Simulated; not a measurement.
# CsPbF3 (Pm-3m): relaxing the cell for a phonon run

Task: relax CsPbF3 (Pm-3m) tightly.

Main program and level: unnamed code; DFT PBEsol, scalar-relativistic, plane waves, PAW; PAW set soft_1.

## Step 1: The structure

It takes space group Pm-3m (No. 221, cubic). The conventional cell has a = 4.775 Å, b = 4.775 Å, c = 4.775 Å, α = 90.00°, β = 90.00°, γ = 90.00°. Nearest to Cs lie 12 F at 3.38 Å. Nearest to Pb lie 6 F at 2.39 Å. F has 2 Pb at 2.39 Å and 4 Cs at 3.38 Å nearest. Farther neighbours and most contacts between anions are not listed.

As a file:

```cif
data_structure
_symmetry_space_group_name_H-M 'Pm-3m'
_symmetry_Int_Tables_number 221
_cell_length_a 4.7748
_cell_length_b 4.7748
_cell_length_c 4.7748
_cell_angle_alpha 90.000
_cell_angle_beta 90.000
_cell_angle_gamma 90.000
_cell_volume 108.86
loop_
_atom_site_label
_atom_site_type_symbol
_atom_site_symmetry_multiplicity
_atom_site_Wyckoff_symbol
_atom_site_fract_x
_atom_site_fract_y
_atom_site_fract_z
_atom_site_occupancy
Cs1 Cs 1 b 0.50000 0.50000 0.50000 1
Pb1 Pb 1 a 0.00000 0.00000 0.00000 1
F1 F 3 d 0.50000 0.00000 0.00000 1
```

## Step 2: A coarse first look

First a cheap look: the gap decides the mesh and the occupations, the pressure tells how far the cell has to move.

input.yaml reads:

```yaml
crystal:
  lattice:
    - [4.7748, 0.0, 0.0]
    - [0.0, 4.7748, 0.0]
    - [0.0, 0.0, 4.7748]
  atoms:
    - { symbol: Cs, position: [0.5, 0.5, 0.5] }
    - { symbol: Pb, position: [0.0, 0.0, 0.0] }
    - { symbol: F, position: [0.5, 0.0, 0.0] }
    - { symbol: F, position: [0.0, 0.5, 0.0] }
    - { symbol: F, position: [0.0, 0.0, 0.5] }
kpoints:
  mp_grid: { grid: [4, 4, 4] }
hamiltonian:
  xc: pbesol
  pseudopotentials: { kind: paw, paw: { folder: soft_1 }, xc_functional: pbe }
scf:
  occupations: { method: gaussian, width: 0.1 }
output:
  forces: true
  stress: true
  eigenvalues: true
```

The run is started by

```console
> dft run input.yaml --threads 4 --pin off --max-ram 10240MiB --backend cpu --events-out ev --progress --plain --runs-dir out
```

Numbers of over 12 decimals in the logs are rounded to 6 here.

The log of the run:

```text
Engine: dft, aarch64-unknown-linux-gnu
Pseudopotentials: kind: paw
Pseudopotential: Cs, paw, valence charge 9, recommended cutoff 420 eV (normal), soft_1/Cs.paw
Pseudopotential: Pb, paw, valence charge 14, recommended cutoff 420 eV (normal), soft_1/Pb.paw
Pseudopotential: F, paw, valence charge 7, recommended cutoff 420 eV (normal), soft_1/F.paw
Functional definition: PBEsol
[...]
k-point 0: bands = [... 18 lower, 2.0861, 2.2305, 2.2305, 2.2305, 10.3211, 10.4482, 10.4482, 12.2702, ... 1 higher]
  k-point 1: bands = [... 18 lower, 2.0618, 2.1879, 2.1879, 2.7416, 9.8188, 10.7670, 11.4383, 11.5266, ... 1 higher]
  k-point 2: bands = [... 18 lower, 2.0471, 2.1414, 2.1414, 3.8958, 8.9913, 11.1281, 11.2132, 11.2132, ... 1 higher]
  k-point 9: bands = [... 18 lower, 2.3947, 2.3947, 2.3947, 5.9966, 8.5048, 8.5048, 8.5048, 14.0574, ... 1 higher]
[key lines of the parts left out:]
SCF converged after 8 iterations
Free energy (F): -19748.432555 eV
Fermi energy:    7.248557 eV
P = ⅓ Tr σ = 1.2171 GPa (12.171 kbar)
```

Run time: 0.75 s. Hardware: 4 threads of Arm Neoverse V2, shared host; peak memory 0.38 GiB; 2.4 s of CPU time.

A gap read on the k-mesh alone can miss the band edges.

Numbers from this step:

```yaml
pressure: 1.217 GPa
gap_on_the_k_mesh: 2.508 eV
volume_per_atom: 21.77 Å³
direct_gap_on_mesh: 2.508 eV
```

The coarse mesh shows a gap of 2.51 eV and a pressure of 1.2 GPa.

## Step 3: Relaxation

Harmonic phonons are second derivatives at a point where the forces vanish, and they are wanted at zero stress, so atoms and cell are relaxed first.

input.yaml, the sections that differ from step 2:

```yaml
kpoints:
  mp_grid: { grid: [6, 6, 6] }
scf:
  occupations: { method: gaussian, width: 0.02 }
relax:
  adjacent_minimum: "off"
  f_tol: 0.005
  max_steps: 80
  cell: { stress_tol: 0.05 }
# crystal, hamiltonian, output: as in step 2
```

The log of the run:

```text
[...]
Crystal: 5 atoms, lattice volume = 108.859 Å³
Basis set: ecut = 420 eV, 2103 PW (Γ), exchange–correlation on 64×64×64 points (8 copies of the dense FFT grid, shifted against one another)
Bands: 27, of which v1, the nominal top of the filled ones, is band 22 counted from 1 (21 counted from 0)
Symmetry: 48 space group operations
[...]
k-points: 20 of 216
[...]
SCF iter   1: F=—  HF=-19752.195933 eV  |F-HF|=—  |Δ(HF+E_count)|=         —  Δρ=1.25e-1  dr2=1.43e1  ethr=3.10e-3  ⟨swp⟩=7.2  Hψ=2874  notcnv=0
[...]
SCF iter   8: F=-19748.441219 eV  HF=-19748.441219 eV  |F-HF|=1.70e-7  |Δ(HF+E_count)|=   3.11e-6  Δρ=7.70e-6  dr2=8.68e-8  ethr=2.27e-10  ⟨swp⟩=10.8  Hψ=3409  notcnv=0
SCF 1 converged in 8 iterations: F = -19748.441219 eV  dr2 = 8.68e-8
[...]
relax step   1: F+E_penalty+E_count = -19748.44121941 eV  Δ(F+E_penalty+E_count) = +0.000e0 eV  max|allowed force component| = 1.192e-29 eV/Å  Δτ_max = 0.0000 Å  P = +1.173 GPa  Ω = 108.859 Å³  (8 SCF iters, dr2 threshold 1.00e-7 eV, accepted)
Crystal: 5 atoms, lattice volume = 112.172 Å³
Basis set: ecut = 420 eV, 2109 PW (Γ), exchange–correlation on 64×64×64 points (8 copies of the dense FFT grid, shifted against one another)
[...]
iter 1 solved again at ethr=1.50e-5 eV; its pass at ethr=3.10e-3 eV (dr2=6.60e-3 eV) is discarded
[...]
SCF iter   6: F=-19748.445428 eV  HF=-19748.445428 eV  |F-HF|=2.72e-8  |Δ(HF+E_count)|=   4.99e-7  Δρ=7.27e-6  dr2=5.84e-8  ethr=1.14e-9  ⟨swp⟩=6.8  Hψ=2525  notcnv=0
SCF 2 converged in 6 iterations: F = -19748.445428 eV  dr2 = 5.84e-8
relax step   2: F+E_penalty+E_count = -19748.44542768 eV  Δ(F+E_penalty+E_count) = -4.208e-3 eV  max|allowed force component| = 4.720e-30 eV/Å  Δτ_max = 0.0000 Å  P = -0.322 GPa  Ω = 112.172 Å³  energy of the carried Pulay correction = -4.204e-3 eV  (6 SCF iters, dr2 threshold 5.00e-7 eV, accepted)
Crystal: 5 atoms, lattice volume = 111.442 Å³
[...]
SCF iter   5: F=-19748.447105 eV  HF=-19748.447105 eV  |F-HF|=8.48e-10  |Δ(HF+E_count)|=   5.85e-7  Δρ=1.02e-5  dr2=8.31e-8  ethr=5.88e-10  ⟨swp⟩=3.7  Hψ=2485  notcnv=0
SCF 3 converged in 5 iterations: F = -19748.447105 eV  dr2 = 8.31e-8
relax step   3: F+E_penalty+E_count = -19748.44710488 eV  Δ(F+E_penalty+E_count) = -1.677e-3 eV  max|allowed force component| = 5.588e-30 eV/Å  Δτ_max = 0.0000 Å  P = -0.011 GPa  Ω = 111.442 Å³  energy of the carried Pulay correction = -3.289e-3 eV  (5 SCF iters, dr2 threshold 2.59e-7 eV, accepted)
[...]
relax step   4: F+E_penalty+E_count = -19748.45090211 eV  Δ(F+E_penalty+E_count) = -3.797e-3 eV  max|allowed force component| = 7.678e-30 eV/Å  Δτ_max = 0.0000 Å  P = +0.060 GPa  Ω = 111.442 Å³  stress off target by 6.04e-2 GPa  SCF on the basis re-selected at this cell (its energy is not comparable with the rows above)  (6 SCF iters)
[...]
relax step   5: F+E_penalty+E_count = -19748.45075032 eV  Δ(F+E_penalty+E_count) = +1.518e-4 eV  max|allowed force component| = 1.676e-30 eV/Å  Δτ_max = 0.0000 Å  P = +0.002 GPa  Ω = 111.583 Å³  energy of the carried Pulay correction = -1.794e-4 eV  (5 SCF iters, dr2 threshold 9.12e-9 eV, accepted)
[...]
SCF iter   1: F=—  HF=-19748.450980 eV  |F-HF|=—  |Δ(HF+E_count)|=         —  Δρ=7.29e-6  dr2=1.13e-8  ethr=3.69e-7  ⟨swp⟩=3.0  Hψ=3925  notcnv=0
eigensolver tolerance schedule: the retry pair's looser diagonalisation over-reported the residual by 14314.92 of it (diagonalisation noise at an unbounded share of the residual, at the tolerance the schedule requests for it); recorded, not acted on — ethr = c·dr2/N_el stays at c = 1.0e-1
[...]
SCF iter   2: F=—  HF=-19748.450925 eV  |F-HF|=—  |Δ(HF+E_count)|=   5.47e-5  Δρ=3.33e-6  dr2=3.61e-9  ethr=2.58e-11  ⟨swp⟩=3.4  Hψ=1420  notcnv=0
[...]
SCF iter   5: F=-19748.450925 eV  HF=-19748.450925 eV  |F-HF|=3.64e-12  |Δ(HF+E_count)|=  1.09e-11  Δρ=1.13e-7  dr2=9.23e-12  ethr=1.00e-12  ⟨swp⟩=5.0  Hψ=1854  notcnv=0
SCF 6 converged in 5 iterations: F = -19748.450925 eV  dr2 = 9.23e-12
relax step   6: F+E_penalty+E_count = -19748.45092480 eV  Δ(F+E_penalty+E_count) = -1.745e-4 eV  max|allowed force component| = 5.042e-30 eV/Å  Δτ_max = 0.0000 Å  P = +0.004 GPa  Ω = 111.583 Å³  stress off target by 3.84e-3 GPa  SCF on the basis re-selected at this cell (its energy is not comparable with the rows above)  (5 SCF iters)
[...]
SCF converged after 5 iterations
Free energy (F): -19748.450925 eV
[...]
Internal energy: -19748.450925 eV  (E = F + TS)
E sigma→0 (E₀):  -19748.450925 eV
Fermi energy:    6.889599 eV
[...]
--- Stress (GPa, compression-positive) ---
        0.003842       0.000000       0.000000
        0.000000       0.003842       0.000000
        0.000000       0.000000       0.003842
  P = ⅓ Tr σ = 0.0038 GPa (0.038 kbar)
--- Band table (eV; the first three rows and the last of 20) ---
  k-point 0: bands = [... 18 lower, 1.9003, 2.0273, 2.0273, 2.0273, 9.9823, 10.2108, 10.2108, 11.8444, ... 1 higher]
  k-point 1: bands = [... 18 lower, 1.8874, 2.0075, 2.0075, 2.1424, 9.7935, 10.3607, 10.6007, 11.3970, ... 1 higher]
  k-point 2: bands = [... 18 lower, 1.8669, 1.9667, 1.9667, 2.9601, 9.1072, 10.6872, 11.0008, 11.0008, ... 1 higher]
  k-point 19: bands = [... 18 lower, 2.1952, 2.1952, 2.1952, 5.5765, 8.2028, 8.2028, 8.2028, 13.6671, ... 1 higher]
--- Relaxed structure (4 steps of the walk, 4 accepted, 2 SCFs on fresh bases) ---
  F+E_penalty+E_count = -19748.45092480 eV   max|allowed force component| = 5.042e-30 eV/Å   (the final SCF, on the basis selected at the relaxed cell)
  cell:  # Å, volume = 111.5830 Å³
    - [4.814295, 0, 0]
    - [0, 4.814295, 0]
    - [0, 0, 4.814295]
  atoms:
    - { symbol: Cs, position: [0.5, 0.5, 0.5] }
    - { symbol: Pb, position: [0, 0, 0] }
    - { symbol: F, position: [0.5, 0, 0] }
    - { symbol: F, position: [0, 0.5, 0] }
    - { symbol: F, position: [0, 0, 0.5] }
```

The job ended after 6 s (4 threads; peak memory 0.45 GiB; 22 s of CPU time).

Relaxation path:

| step | energy less that of the first step (eV) | largest force component (eV/Å) | pressure (GPa) | volume (Å³) |
| --- | --- | --- | --- | --- |
| 1 | 0.0000 | 0.0000 | 1.17 | 108.86 |
| 2 | -0.0042 | 0.0000 | -0.32 | 112.17 |
| 3 | -0.0059 | 0.0000 | -0.01 | 111.44 |
| 4* | -0.0097 | 0.0000 | 0.06 | 111.44 |
| 5 | -0.0095 | 0.0000 | 0.00 | 111.58 |
| 6* | -0.0097 | 0.0000 | 0.00 | 111.58 |

Relaxation steps marked * repeat the geometry before them on a plane-wave basis chosen anew for their cell, so energy and pressure can jump there.

Forces are held to the 48 operations that the run works with; a distortion that breaks them can't arise in this run.

| conventional cell, symmetrised | before | after | change |
| --- | --- | --- | --- |
| a (Å) | 4.775 | 4.814 | +0.8 % |
| b (Å) | 4.775 | 4.814 | +0.8 % |
| c (Å) | 4.775 | 4.814 | +0.8 % |
| volume (Å³/atom) | 21.77 | 22.32 | +2.5 % |

The relaxed structure:

```xyz
5
Lattice="4.8143 0.0000 0.0000 0.0000 4.8143 0.0000 0.0000 0.0000 4.8143" Properties=species:S:1:pos:R:3 pbc="T T T"
Cs    2.4071    2.4071    2.4071
Pb    0.0000    0.0000    0.0000
F     2.4071    0.0000    0.0000
F     0.0000    2.4071    0.0000
F     0.0000    0.0000    2.4071
```

This step gave:

- pressure: 0.003842 GPa
- gap on the k-mesh: 2.626 eV
- volume per atom: 22.32 Å³
- direct gap on mesh: 2.626 eV

In this step the volume went from 21.77 to 22.32 Å³/atom.

## Step 4: Relaxing to small forces for the phonons

Phonons need a cell at rest on their own settings, so the relaxation is repeated with tight tolerances on forces and stress, using the mesh and the filling of the phonon run that follows.

input.yaml, the sections that differ from step 3:

```yaml
crystal:
  lattice:
    - [4.8142946559, 0.0, 0.0]
    - [0.0, 4.8142946559, 0.0]
    - [0.0, 0.0, 4.8142946559]
  atoms:
    - { symbol: Cs, position: [0.5, 0.5, 0.5] }
    - { symbol: Pb, position: [0.0, 0.0, 0.0] }
    - { symbol: F, position: [0.5, 0.0, 0.0] }
    - { symbol: F, position: [0.0, 0.5, 0.0] }
    - { symbol: F, position: [0.0, 0.0, 0.5] }
scf:
  occupations: { method: fixed }
relax:
  adjacent_minimum: "off"
  f_tol: 0.001
  max_steps: 60
  cell: { stress_tol: 0.01 }
# kpoints, hamiltonian, output: as in step 3
```

The log of the run:

```text
[...]
Crystal: 5 atoms, lattice volume = 111.583 Å³
Basis set: ecut = 420 eV, 2109 PW (Γ), exchange–correlation on 72×72×72 points (8 copies of the dense FFT grid, shifted against one another)
Bands: 27, of which v1, the nominal top of the filled ones, is band 22 counted from 1 (21 counted from 0)
[... 1 set-up line as in the run before ...]
[...]
k-points: 20 of 216
[...]
--- Relaxed structure (1 steps of the walk, 1 accepted, 1 SCFs on fresh bases) ---
[...]
cell:  # Å, volume = 111.5830 Å³
    - [4.8142946559, 0.0, 0.0]
    - [0.0, 4.8142946559, 0.0]
    - [0.0, 0.0, 4.8142946559]
  atoms:
    - { symbol: Cs, position: [0.5, 0.5, 0.5] }
    - { symbol: Pb, position: [0.0, 0.0, 0.0] }
    - { symbol: F, position: [0.5, 0.0, 0.0] }
    - { symbol: F, position: [0.0, 0.5, 0.0] }
    - { symbol: F, position: [0.0, 0.0, 0.5] }
[key lines of the parts left out:]
SCF converged after 7 iterations
Free energy (F): -19748.450925 eV
Fermi energy:    5.576520 eV
P = ⅓ Tr σ = 0.0038 GPa (0.038 kbar)
```

Wall time 2.6 s (4 threads); peak memory 0.44 GiB; 9.4 s of CPU time.

Little changed from the start: no atom moved by 0.005 Å and no cell edge by 0.1 %.

Numbers from this step:

| Quantity | Value |
| --- | --- |
| pressure | 0.003843 GPa |

The forces vanish by symmetry and the pressure is 0.004 GPa, within the tolerances set. The cell now holds 22.32 Å³/atom.

## Step 5: Outcome

- space group after relaxation (within 0.01 Å): Pm-3m
- lattice constant a: 4.814 Å
- lattice constant b: 4.814 Å
- lattice constant c: 4.814 Å
- volume per atom: 22.3 Å³
- gap on the k-mesh: 2.63 eV

**Reading.** The forces vanish by symmetry and the pressure is 0.004 GPa, within the tolerances set. The cell now holds 22.32 Å³/atom. The relaxation keeps the symmetry of its start, so it says nothing on stability against lower symmetry. Spin-orbit coupling is left out, which can matter for the heavy elements here. The PAW files were made for PBE and serve the other functionals too.

[Logs are printed without paths, hosts, clocks, repeated set-up lines and the standing remarks that a program may print on its own settings, such as how far it seeks lower states.]

[Hosts, paths, dates, database ids (printed as entryN), source tags and the programs' standing remarks are cut or masked in the printed files.]
